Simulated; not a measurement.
Planning a run of the program on SnS (Pnma). The input:

```yaml
crystal:
  lattice:
    - [11.1921235084, 0.0, 0.0]
    - [0.0, 4.0034111601, 0.0]
    - [0.0, 0.0, 4.2556741565]
  atoms:
    - { symbol: Sn, position: [0.1188037912, 0.25, 0.1094743768] }
    - { symbol: Sn, position: [0.3811962088, 0.75, 0.6094743768] }
    - { symbol: Sn, position: [0.6188037912, 0.25, 0.3905256232] }
    - { symbol: Sn, position: [0.8811962088, 0.75, 0.8905256232] }
    - { symbol: S, position: [0.8521855501, 0.25, 0.4775288023] }
    - { symbol: S, position: [0.6478144499, 0.75, 0.9775288023] }
    - { symbol: S, position: [0.3521855501, 0.25, 0.0224711977] }
    - { symbol: S, position: [0.1478144499, 0.75, 0.5224711977] }
kpoints:
  mp_grid: { grid: [2, 4, 4] }
  band_path:
    path:
      - [0.0, 0.0, 0.0]
      - [0.5, 0.0, 0.0]
      - [0.5, 0.5, 0.0]
      - [0.0, 0.5, 0.0]
      - [0.0, 0.0, 0.5]
      - [0.5, 0.0, 0.5]
      - [0.5, 0.5, 0.5]
      - [0.0, 0.5, 0.5]
      - [0.0, 0.0, 0.45]
      - [0.0, 0.3333333333, 0.0]
      - [0.0, 0.3, 0.0]
    npoints: 1
hamiltonian:
  xc: hse06
scf:
  occupations: { method: fixed }
  n_extra_bands: 6
output:
  eigenvalues: true
```

```sh
dft run input.yaml --threads 3 --pin off --max-ram 92160MiB --backend cuda --events-out ev --progress --plain --runs-dir out --devices 1 --max-vram 13GiB
```

**Question.** How long will it take on 1 × NVIDIA H100 80GB HBM3 (shared by 6 runs) with 3 threads of AMD EPYC 7R13 (Zen 3), shared host, and how much memory?

It took 49 s; on shared hardware allow 24 s to 98 s. Peak host memory was 1.5 GiB. The sizes that set the cost: 3735 plane waves a state, 18 irreducible k points and 15 SCF cycles.

Exact exchange couples every pair of k points and filled bands, so it costs far more than a semilocal run.

[Paths, hosts, dates, memory and timing lines, banners, echoed tables and standing remarks are left out of the program output.]

[Logs are printed without paths, hosts, clocks, repeated set-up lines and the standing remarks that a program may print on its own settings, such as how far it seeks lower states.]

[Runs of the session that timed out or met a known fault of the program may be left out.]

[Cells called generated may have been cut or substituted from an entry of the Crystallography Open Database or the Materials Project.]

[Hosts, paths, dates, database ids (printed as entryN), source tags and the programs' standing remarks are cut or masked in the printed files.]
